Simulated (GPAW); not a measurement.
WSe2 (P6_3/mmc), treated twice.

The database entry behind the starting cell differs from later determinations by our own check (a about 0.2 % long), so it need not match the best structure at ambient conditions.

```xyz
6
Lattice="3.2900 0.0000 0.0000 -1.6450 2.8492 0.0000 0.0000 0.0000 12.9700" Properties=species:S:1:pos:R:3 pbc="T T T"
W     0.0000    1.8995    3.2425
W     1.6450    0.9497    9.7275
Se    0.0000    1.8995    8.0544
Se    1.6450    0.9497    1.5694
Se    0.0000    1.8995   11.4006
Se    1.6450    0.9497    4.9156
```

The cell and positions come from the Crystallography Open Database and are kept as given unless a step says otherwise. Spin-orbit coupling is left out unless a run names it.

The first (GPAW, G0W0 on PBE, PAW, 6×6×1 mesh, 362 bands, screening to 120 eV, Godby-Needs plasmon pole) moved the gap on the mesh from 0.97 eV to 1.27 eV.

Q: What gap does the second give (GPAW, one-shot HSE06 on PBE, PAW, 6×6×1 mesh, static)?

1.37 eV, that is +0.10 eV from the first. A hybrid holds a fixed share of exchange, and no screening is computed.

The 6×6×1 mesh is coarse for this cell, which bears on the long-range parts of exchange and screening.

Measured cost of this study's runs, whether or not they are used above (GPAW, WSe2, 6 atoms, cutoff 450 eV), all on 4 MPI ranks of Arm Neoverse V1, shared host:

| run | level | k-mesh | bands | screening cutoff | frequencies | wall time |
| --- | --- | --- | --- | --- | --- | --- |
| SCF | PBE | 9×9×2 | – | – | – | 19 s |
| states at fixed density | PBE | 6×6×1 | 790 | – | – | 46 s |
| G0W0 | PBE | 6×6×1 | 362 | 120 eV | plasmon pole | 5 min |
| hybrid levels | HSE06 on PBE | 6×6×1 | – | – | – | 6.4 s |

Each time is that of one step. Some steps read the files of earlier runs, which need not all be listed here.

[Paths, hosts, dates, memory and timing lines, banners, echoed tables and standing remarks are left out of the program output.]

[Logs are printed without paths, hosts, clocks, repeated set-up lines and the standing remarks that a program may print on its own settings, such as how far it seeks lower states.]

[Runs of the session that timed out or met a known fault of the program may be left out.]

[Hosts, paths, dates, database ids (printed as entryN), source tags and the programs' standing remarks are cut or masked in the printed files.]
